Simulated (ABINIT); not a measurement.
Planning a run of ABINIT 10.8.3 on CaS (Oldhamite). The input:

```
acell 3*1.0 Angstrom
rprim 
  -0.000000000000 2.843000000000 2.843000000000
  2.843000000000 -0.000000000000 2.843000000000
  2.843000000000 2.843000000000 -0.000000000000
ntypat 2
znucl 20 16
natom 2
typat 1 2
xred 
  0.000000000000 0.000000000000 0.000000000000
  0.500000000000 0.500000000000 0.500000000000
pp_dirpath "pseudos"
pseudos "Ca.upf, S.upf"
ecut 28
ngkpt 4 4 4
nshiftk 1
shiftk 0 0 0
kptopt 1
chksymbreak 0
istwfk *1
occopt 1
irdwfk 1
optdriver 3
nband 260
ecuteps 9
inclvkb 2
awtr 1
symchi 1
indata_prefix "in"
outdata_prefix "out"
tmpdata_prefix "tmp"
```

The database entry behind the starting cell differs from later determinations by our own check (0.1 to 0.3 % short, probably kX units), so it need not match the best structure at ambient conditions.

```sh
OMP_NUM_THREADS=1 mpirun -n 8 abinit run.abi > log
```

How long will it take on 8 MPI ranks of Arm Neoverse N1, shared host, and how much memory?

It took 1.7 min; on shared hardware allow 52 s to 3.5 min. Peak host memory was 1.9 GiB.

[Paths, hosts, dates, memory and timing lines, banners, echoed tables and standing remarks are left out of the program output.]

[Logs are printed without paths, hosts, clocks, repeated set-up lines and the standing remarks that a program may print on its own settings, such as how far it seeks lower states.]

[Runs of the session that timed out or met a known fault of the program may be left out.]

[Hosts, paths, dates, database ids (printed as entryN), source tags and the programs' standing remarks are cut or masked in the printed files.]

[G0W0 gaps are taken among the corrected bands and points alone; a level outside them can change the order at an edge.]

[Where the unnamed code stands beside ABINIT at settings called matched, ABINIT's density can come from a denser mesh and the files from another edition; pairs whose starting gaps differed by over 0.03 eV were left out, so agreement reads better than it is.]
